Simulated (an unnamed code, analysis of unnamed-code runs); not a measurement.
**How often does O try the jump in TaAlO4 (C2/m)?**

Aim: the prefactor of a hop in TaAlO4 (C2/m) (V_O hop (2.5 Å), charge +1) from the modes of the moving atom at the start and at the top of a path found beforehand. Model: a cell of 48 host atoms with 1 O taken out.

Main program and level: unnamed code; plane-wave PAW DFT, LDA; finite-difference force constants of the moving atom alone.

## Step 1: The starting structure

The cell holds 47 atoms: 8 Ta, 8 Al and 31 O. Cell: a = 7.420 Å, b = 11.800 Å, c = 12.622 Å, α = 35.2°, β = 95.8°, γ = 78.5°. It derives from TaAlO4 (space group C2/m). Nearest the centre at fractional (0.610, 0.562, 0.640): O20 at 1.20 Å, Al16 at 1.59 Å, Ta3 at 1.67 Å, O44 at 2.28 Å, O26 at 2.31 Å, O36 at 2.42 Å, Al10 at 2.53 Å, O39 at 2.78 Å. The cell carries charge +1.

The cell's shortest repeat is 7.4 Å.

## Step 2: Vibrations of the moving atom at the start point

Harmonic transition-state theory takes the prefactor from the modes at the minimum and at the top. Only the moving atom is displaced, by 0.02 Å, which takes six displaced runs and a reference; the host's atoms are held.

qp1_M1.start.modes/input.yaml reads:

```yaml
crystal:
  lattice:
    - [-1.95138911, 3.74990733, 6.0985647]
    - [10.10038375, 0.0, 6.1005977]
    - [12.05177286, 3.74990733, 0.00203299]
  atoms:
    - { symbol: Ta, position: [0.06402381, 0.16966892, 0.43648386] }
    - { symbol: Ta, position: [0.06020406, 0.16262625, 0.93969606] }
    - { symbol: Ta, position: [0.56605593, 0.66889333, 0.43383971] }
    - { symbol: Ta, position: [0.56336221, 0.67034235, 0.93581175] }
    - { symbol: Ta, position: [0.43776279, 0.33288888, 0.06291304] }
    - { symbol: Ta, position: [0.4355281, 0.33272352, 0.56430027] }
    - { symbol: Ta, position: [0.93570123, 0.82943435, 0.06412832] }
    - { symbol: Ta, position: [0.93690121, 0.83374015, 0.56205641] }
    - { symbol: Al, position: [0.31030876, 0.5114103, 0.19022522] }
    - { symbol: Al, position: [0.30232966, 0.49876292, 0.69750993] }
    - { symbol: Al, position: [0.81026188, 0.01000718, 0.18960432] }
    - { symbol: Al, position: [0.80960179, 0.01212435, 0.68951317] }
    - { symbol: Al, position: [0.17459487, 1.00926951, 0.29282857] }
    - { symbol: Al, position: [0.19008069, 0.9887975, 0.80976358] }
    - { symbol: Al, position: [0.68963971, 0.48759214, 0.31018504] }
    - { symbol: Al, position: [0.70704389, 0.47681616, 0.82527934] }
    - { symbol: O, position: [0.2828385, 0.92356579, 0.22209784] }
    - { symbol: O, position: [0.28073354, 0.92230554, 0.71910779] }
    - { symbol: O, position: [0.78085362, 0.42070795, 0.21897432] }
    - { symbol: O, position: [0.77780223, 0.42861266, 0.71704237] }
    - { symbol: O, position: [0.2190242, 0.57892875, 0.28198198] }
    - { symbol: O, position: [0.21606911, 0.57282338, 0.78375617] }
    - { symbol: O, position: [0.7221436, 0.07807331, 0.27768104] }
    - { symbol: O, position: [0.71786789, 0.08011262, 0.78079778] }
    - { symbol: O, position: [0.40490328, 0.46149838, 0.09661883] }
    - { symbol: O, position: [0.40644993, 0.47019332, 0.59340148] }
    - { symbol: O, position: [0.90478648, 0.96401635, 0.09505284] }
    - { symbol: O, position: [0.90317215, 0.96322491, 0.59488822] }
    - { symbol: O, position: [0.09996652, 0.03295057, 0.40795091] }
    - { symbol: O, position: [0.0953446, 0.03619585, 0.90452808] }
    - { symbol: O, position: [0.59606766, 0.53729099, 0.40382677] }
    - { symbol: O, position: [0.59192691, 0.5409872, 0.89991674] }
    - { symbol: O, position: [0.31375226, 0.16019259, 0.19801531] }
    - { symbol: O, position: [0.3068074, 0.1676062, 0.69308155] }
    - { symbol: O, position: [0.80687295, 0.66488776, 0.1929507] }
    - { symbol: O, position: [0.80181814, 0.67211431, 0.68609421] }
    - { symbol: O, position: [0.192064, 0.33509408, 0.30719285] }
    - { symbol: O, position: [0.19018177, 0.32635253, 0.80967886] }
    - { symbol: O, position: [0.69463615, 0.83534294, 0.30522518] }
    - { symbol: O, position: [0.69259714, 0.83457271, 0.80771051] }
    - { symbol: O, position: [0.07462742, 0.79575814, 0.44214026] }
    - { symbol: O, position: [0.05958992, 0.79719979, 0.94024279] }
    - { symbol: O, position: [0.55918774, 0.29793816, 0.44063483] }
    - { symbol: O, position: [0.55771167, 0.31269846, 0.92519941] }
    - { symbol: O, position: [0.43955205, 0.70233789, 0.06044499] }
    - { symbol: O, position: [0.93794972, 0.20253949, 0.06192909] }
    - { symbol: O, position: [0.93939985, 0.20249559, 0.56028152] }
  symmetry: { detect: false }
total_charge: 1
basis:
  ecutwfc: 420
  xc_grid: 2
hamiltonian:
  xc: lda
kpoints:
  mp_grid: { grid: [1, 1, 1] }
magnetization:
  spin_polarized: true
  initial_magnetization: 1
  spin_locking: { lock_magnetization: hard }
scf:
  occupations: { method: fixed }
  max_iter: 80
phonons:
  supercell: [1, 1, 1]
  displaced_sites: [19]
  amplitude: 0.02
```

Run with:

```sh
> dft run input.yaml --threads 4 --pin off --max-ram 7536MiB --backend cpu --events-out ev --progress --plain --runs-dir out
```

Numbers of over 12 decimals in the logs are rounded to 6 here.

The program printed:

```text
[... repeated set-up lines and file paths are left out, and long positions are rounded to six places ...]
Engine: dft, aarch64-unknown-linux-gnu
Pseudopotentials: kind: paw
Pseudopotential: Ta, paw, valence charge 13, recommended cutoff 420 eV (normal), Ta.paw
Pseudopotential: Al, paw, valence charge 3, recommended cutoff 420 eV (normal), Al.paw
Pseudopotential: O, paw, valence charge 6, recommended cutoff 420 eV (normal), O.paw
Functional definition: SPW92
  exchange = slater_x
  correlation = pw_c
Crystal: 47 atoms, lattice volume = 551.255 Å³
Basis set: ecut = 420 eV, 10815 PW (Γ), exchange–correlation on 100×160×180 points (8 copies of the dense FFT grid, shifted against one another)
Bands: 204, of which v1, the nominal top of the filled ones, is band 157 counted from 1 (156 counted from 0)
Symmetry: 1 space group operations
k-points: 1
Non-local potential: Ta, projectors of the file, l = 0: 3, l = 1: 2, l = 2: 2, l = 3: 1
Non-local potential: Al, projectors of the file, l = 0: 2, l = 1: 2, l = 2: 1
Non-local potential: O, projectors of the file, l = 0: 2, l = 1: 2, l = 2: 1
PAW form: soft (Blöchl's): semilocal exchange-correlation on the pseudo side does not see the compensation charge
PAW frozen core: Ta, regenerated for the run's functional, and the local potential with it (the file was generated under x = pbe(κ = 0.804, μ = 0.219515), c = pbe(β = 0.066725))
PAW frozen core: Al, regenerated for the run's functional, and the local potential with it (the file was generated under x = pbe(κ = 0.804, μ = 0.219515), c = pbe(β = 0.066725))
PAW frozen core: O, regenerated for the run's functional, and the local potential with it (the file was generated under x = pbe(κ = 0.804, μ = 0.219515), c = pbe(β = 0.066725))
PAW one-centre angular grid: Ta, 590 points (default); XC on 64 Gauss nodes
PAW one-centre angular grid: Al, 110 points (default); XC on 64 Gauss nodes
PAW one-centre angular grid: O, 110 points (default); XC on 64 Gauss nodes
Initial density: superposition of atomic densities (chi_scale 0.1, normalization cell, long waves kept (reshape's long-wave potential 0.27 eV rms))
Starting moments: Σ|m| = 1 μB on 47 of 47 sites
Initial wavefunctions: pseudopotential atomic-orbital guess
Functional: x = slater, c = lda
SCF 1 converged in 13 iterations: F = -98847.858505 eV  dr2 = 8.12e-8
  greatest PAW one-centre occupation: 1.000 electrons in one spin orbital (limit 2), on the Ta atom at site 2 (counted from 0), in its partial waves of l = 0
Initial density: read from a saved state, or passed on in memory by an earlier SCF of this step, an earlier step, the calling program or the single point that the run made first
Stability of the state it starts from, as read at its close in the collinear treatment: not read negative (Ritz values of 1 − χ₀K, real part plus size of imaginary part, from 1.0 to 1.0, by its mixing steps under no symmetry); [...]
Starting moments: Σ|m| = 1 μB on 47 of 47 sites; this step starts from the density that it was given
iter 1 solved again at ethr=5.90e-8 eV; its pass at ethr=3.10e-3 eV (dr2=1.85e-4 eV) is discarded
SCF iter   1: F=—  HF=-98847.858497 eV  |F-HF|=—  |Δ(HF+E_count)|=         —  Δρ=1.98e-6 (↑1.98e-6 ↓1.96e-6)  dr2=7.89e-8  dr2_m=2.18e-10  M=1.000 μB ∫|m|=1.035 μB  β_m=0.30  ethr=5.90e-8  ⟨swp⟩=4.0  Hψ=2659  notcnv=0  defer=90
preconditioner: auto → Resta (q_TF=auto, 2.483 Å⁻¹)  ε∞=4.6  [insulator: Δε(μ)=1.666 eV  Ē_g=13.106 eV  n_scr=128 (ndim 8)  ℏωp=25.0 eV  f_vac=0.090  ε∞_Penn≈4.6]
spin=Collinear: Resta preconditioning applied to the charge; magnetization (m = ρ↑ − ρ↓) channel mixes plain (no charge-response kernel on spin).
SCF iter   2: F=—  HF=-98847.858505 eV  |F-HF|=—  |Δ(HF+E_count)|=   7.67e-6  Δρ=9.14e-7 (↑9.14e-7 ↓8.97e-7)  dr2=2.21e-8  dr2_m=9.82e-11  M=1.000 μB ∫|m|=1.035 μB  β_m=0.41  ethr=2.52e-11  ⟨swp⟩=3.0  Hψ=886  notcnv=0  defer=88
SCF iter   3: F=—  HF=-98847.858505 eV  |F-HF|=—  |Δ(HF+E_count)|=   1.38e-9  Δρ=4.86e-7 (↑4.86e-7 ↓4.77e-7)  dr2=8.04e-9  dr2_m=2.39e-11  M=1.000 μB ∫|m|=1.035 μB  β_m=0.63  ethr=7.07e-12  ⟨swp⟩=2.0  Hψ=492  notcnv=0  defer=88
SCF iter   4: F=—  HF=-98847.858505 eV  |F-HF|=—  |Δ(HF+E_count)|=   2.30e-9  Δρ=3.55e-7 (↑3.54e-7 ↓3.55e-7)  dr2=3.05e-9  dr2_m=8.56e-13  M=1.000 μB ∫|m|=1.035 μB  β_m=0.57  ethr=2.57e-12  ⟨swp⟩=2.0  Hψ=533  notcnv=0  defer=88
SCF iter   5: F=-98847.858505 eV  HF=-98847.858505 eV  |F-HF|=2.91e-11  |Δ(HF+E_count)|=  1.60e-10  Δρ=8.25e-8 (↑8.25e-8 ↓7.76e-8)  dr2=1.29e-10  dr2_m=2.24e-12  M=1.000 μB ∫|m|=1.035 μB  ethr=1.00e-12  ⟨swp⟩=10.0  Hψ=2141  notcnv=0
SCF 2 converged in 5 iterations: F = -98847.858505 eV  dr2 = 1.29e-10
Initial density: handed on by an earlier stage of this run
Initial wavefunctions: those handed on with the density
iter 1 solved again at ethr=3.65e-7 eV; its pass at ethr=3.10e-3 eV (dr2=1.14e-3 eV) is discarded
SCF iter   1: F=—  HF=-98847.856465 eV  |F-HF|=—  |Δ(HF+E_count)|=         —  Δρ=2.41e-4 (↑2.36e-4 ↓2.41e-4)  dr2=1.30e-3  dr2_m=6.82e-6  M=1.000 μB ∫|m|=1.035 μB  β_m=0.30  ethr=3.65e-7  ⟨swp⟩=3.0  Hψ=1461  notcnv=0  defer=84
[...]
SCF 4 converged in 6 iterations: F = -98847.855979 eV  dr2 = 6.02e-11
[...]
SCF 5 converged in 10 iterations: F = -98847.852762 eV  dr2 = 6.53e-11
[...]
SCF 6 converged in 7 iterations: F = -98847.852728 eV  dr2 = 9.22e-11
[...]
SCF iter   8: F=—  HF=-98847.857013 eV  |F-HF|=—  |Δ(HF+E_count)|=   1.15e-9  Δρ=2.52e-7 (↑2.52e-7 ↓2.52e-7)  dr2=1.39e-9  dr2_m=7.81e-13  M=1.000 μB ∫|m|=1.035 μB  β_m=0.73  ethr=1.54e-12  ⟨swp⟩=2.0  Hψ=525  notcnv=0  defer=78
SCF iter   9: F=—  HF=-98847.857013 eV  |F-HF|=—  |Δ(HF+E_count)|=  7.28e-11  Δρ=8.55e-8 (↑8.47e-8 ↓8.55e-8)  dr2=1.76e-10  dr2_m=2.58e-13  M=1.000 μB ∫|m|=1.035 μB  β_m=0.78  ethr=1.00e-12  ⟨swp⟩=2.0  Hψ=525  notcnv=0  defer=78
SCF iter  10: F=-98847.857013 eV  HF=-98847.857013 eV  |F-HF|=4.37e-11  |Δ(HF+E_count)|=  5.82e-11  Δρ=3.70e-8 (↑3.70e-8 ↓3.70e-8)  dr2=3.18e-11  dr2_m=4.65e-14  M=1.000 μB ∫|m|=1.035 μB  ethr=1.00e-12  ⟨swp⟩=4.0  Hψ=1046  notcnv=0
SCF 7 converged in 10 iterations: F = -98847.857013 eV  dr2 = 3.18e-11
iter 1 solved again at ethr=8.36e-10 eV; its pass at ethr=3.10e-3 eV (dr2=2.62e-6 eV) is discarded
SCF iter   1: F=—  HF=-98847.857010 eV  |F-HF|=—  |Δ(HF+E_count)|=         —  Δρ=2.39e-5 (↑2.20e-5 ↓2.39e-5)  dr2=2.04e-6  dr2_m=1.53e-8  M=1.000 μB ∫|m|=1.035 μB  β_m=0.30  ethr=8.36e-10  ⟨swp⟩=4.0  Hψ=1423  notcnv=0  defer=78
SCF iter   2: F=—  HF=-98847.857010 eV  |F-HF|=—  |Δ(HF+E_count)|=   8.05e-8  Δρ=1.59e-5 (↑1.47e-5 ↓1.59e-5)  dr2=5.18e-7  dr2_m=8.05e-9  M=1.000 μB ∫|m|=1.035 μB  β_m=0.44  ethr=6.52e-10  ⟨swp⟩=2.0  Hψ=573  notcnv=0  defer=78
SCF iter   3: F=—  HF=-98847.857010 eV  |F-HF|=—  |Δ(HF+E_count)|=   1.43e-7  Δρ=6.37e-6 (↑5.92e-6 ↓6.37e-6)  dr2=7.99e-8  dr2_m=1.42e-9  M=1.000 μB ∫|m|=1.035 μB  β_m=0.59  ethr=1.65e-10  ⟨swp⟩=2.0  Hψ=493  notcnv=0  defer=78
SCF iter   4: F=—  HF=-98847.857010 eV  |F-HF|=—  |Δ(HF+E_count)|=   3.33e-8  Δρ=2.79e-7 (↑2.68e-7 ↓2.79e-7)  dr2=1.32e-9  dr2_m=6.96e-12  M=1.000 μB ∫|m|=1.035 μB  β_m=0.70  ethr=2.55e-11  ⟨swp⟩=2.0  Hψ=458  notcnv=0  defer=78
SCF iter   5: F=—  HF=-98847.857010 eV  |F-HF|=—  |Δ(HF+E_count)|=  1.02e-10  Δρ=1.63e-7 (↑1.63e-7 ↓1.61e-7)  dr2=4.69e-10  dr2_m=1.58e-12  M=1.000 μB ∫|m|=1.035 μB  β_m=0.69  ethr=1.00e-12  ⟨swp⟩=2.0  Hψ=566  notcnv=0  defer=78
SCF iter   6: F=-98847.857010 eV  HF=-98847.857010 eV  |F-HF|=1.46e-11  |Δ(HF+E_count)|=  1.02e-10  Δρ=4.03e-8 (↑4.00e-8 ↓4.03e-8)  dr2=3.53e-11  dr2_m=1.64e-13  M=1.000 μB ∫|m|=1.035 μB  ethr=1.00e-12  ⟨swp⟩=3.0  Hψ=1258  notcnv=0
SCF 8 converged in 6 iterations: F = -98847.857010 eV  dr2 = 3.53e-11
SCF converged after 5 iterations
Magnetization: 1.0000 μB (157.0000 up, 156.0000 down)
Absolute magnetization: 1.0369 μB (∫|ρ↑−ρ↓|, with the PAW one-centre terms)
Spin contamination: 0.0011 ħ² per cell (⟨S²⟩ above its minimum at these occupations)
Per-site moments (μB) at R_I (Å): [(0.00100808, 0.740457), (0.00723209, 0.742087), (0.053369, 0.743867), [... 44 left out ...]
Free energy (F): -98847.858505 eV
Harris-Foulkes:  -98847.858505 eV  (|F-HF|=2.91e-11)
Internal energy: -98847.858505 eV  (E = F + TS)
E sigma→0 (E₀):  -98847.858505 eV
Fermi energy:    9.071374 (↑ 9.071374, ↓ 6.482255) eV
--- Per-component energies (eV) ---
  E_band       = -2159.229183
  E_kinetic    = 8556.850927
  E_local      = -21814.079986  (includes V_loc(G=0)·N_el)
  E_nonlocal   = 1795.657501
  E_hartree    = 8096.002877
  E_xc         = -4292.994461
  E_vxc        = -4752.142957  (∫ρ·V_xc dr)
  E_paw        = -73316.121466  (= ΣΔE_a)
  E_vpaw       = -2137.599391  (= ΣTr[D̂ρ^β])
  E_aug_tail   = 0.079611  (compensation charges beyond the density's cutoff)
  E_ewald      = -17878.775029
  E_core_change = 5.521521  (= ΣΔE_core)
  E_smearing   = -0.000000  (= −TS)
  E_closure    = -0.000000  (closes the sum)
  E_deformation_potential = 16.336094  (in the stress; not in F)
  Σ components = -98847.858505   (vs F -98847.858505, Δ=0.00e0)
--- Forces (eV/Å), atoms counted from 1 ---
  atom   1  Ta     0.00663161    -0.00028992    -0.00136897
  atom   2  Ta    -0.00412664    -0.00066334    -0.01011061
  atom   3  Ta    -0.00131238    -0.00027676     0.00000749
  [... 6 atoms left out ...]
  atom  10  Al    -0.00333858     0.00036640     0.00118554
  [... 5 atoms left out ...]
  atom  16  Al    -0.00420639    -0.00132827     0.00255730
  atom  17  O      0.00254773    -0.00063702     0.00016916
  [... 2 atoms left out ...]
  atom  20  O      0.00344231     0.00039562    -0.00012033
  [... 5 atoms left out ...]
  atom  26  O      0.00421674    -0.00020132     0.00239529
  [... 9 atoms left out ...]
  atom  36  O     -0.00030380    -0.00215524    -0.00009994
  [... 2 atoms left out ...]
  atom  39  O      0.00140448    -0.00000339     0.00198502
  [... 4 atoms left out ...]
  atom  44  O     -0.00032419    -0.00250584    -0.00062981
  [... 1 atom left out ...]
  atom  46  O      0.00103198    -0.00078420     0.00096181
  [... 1 atom left out ...]
  max |Σ_I F_I| component: 4.44e-7 eV/Å
--- Band table (eV) ---
  k-point 0 ↑: bands = ["-60.3457", "-60.2717", "-60.2701", "-60.1936", [... 196 left out ...] "16.0724", "16.6359", "16.7520", "16.7817"]
  k-point 0 ↓: bands = ["-60.3372", "-60.2652", "-60.2636", "-60.1764", [... 196 left out ...] "16.0894", "16.7597", "16.7615", "16.8239"]
--- Phonons: 6 displaced members + reference (amplitude 0.02 Å, Σ member SCF iterations 50) ---
  symmetry images taken by strict's conditions (phonons.symmetry_images: auto; settled by no image being taken that strict refuses)
  force constants formed among 1 of 47 sites (O 19); the other 46 at rest. The modes move the named sites alone.
  the frequencies, the zero-point energy and the sums are of the block with the acoustic sum rule laid on its rows. Row sums over every site: 1.1e-4 eV/Å² at the most
  transpose residual: 1.1e-3 eV/Å²
  largest component of a force at the reference: 3.4e-3 eV/Å on a named site, 1.0e-2 eV/Å on a site at rest
  frequencies among the named sites at Γ of the cell (cm⁻¹): 350.65 453.83 708.23
  unstable modes among the named sites: 0
  frequencies as built, with no sum rule (cm⁻¹): 350.65 453.83 708.23
  zero-point energy: 0.093777 eV/cell   skipped modes (ω ≤ 0): 0
  not written: the harmonic force-constant file, the file of eigenvectors (these modes' are written with the force constants), the density of states and the dispersion, which are of every site
```

Elapsed: 42 s, on 4 threads of Arm Neoverse V2, shared host; peak memory 1 GiB.

In the SCF lines HF is the Harris–Foulkes energy and dr2 the Hartree energy of the density residual, in eV; the loop may stop once dr2 is under the threshold and the program's other checks hold. Hψ counts applications of the Hamiltonian.

This step gave:

* free energy: -98847.8585 eV
* total moment: 1 μB
* integral of the absolute spin density: 1.037 μB
* spin contamination: 0.001051
* frequencies of moving atom: 350.7, 453.8, 708.2 cm⁻¹ (negative: imaginary)

The three modes are 351, 454 and 708 cm⁻¹: all real, a minimum for this atom with the others held.

(Part 1 of 2 ends here.)

[Logs are printed without paths, hosts, clocks, repeated set-up lines and the standing remarks that a program may print on its own settings, such as how far it seeks lower states.]

[Hosts, paths, dates, database ids (printed as entryN), source tags and the programs' standing remarks are cut or masked in the printed files.]
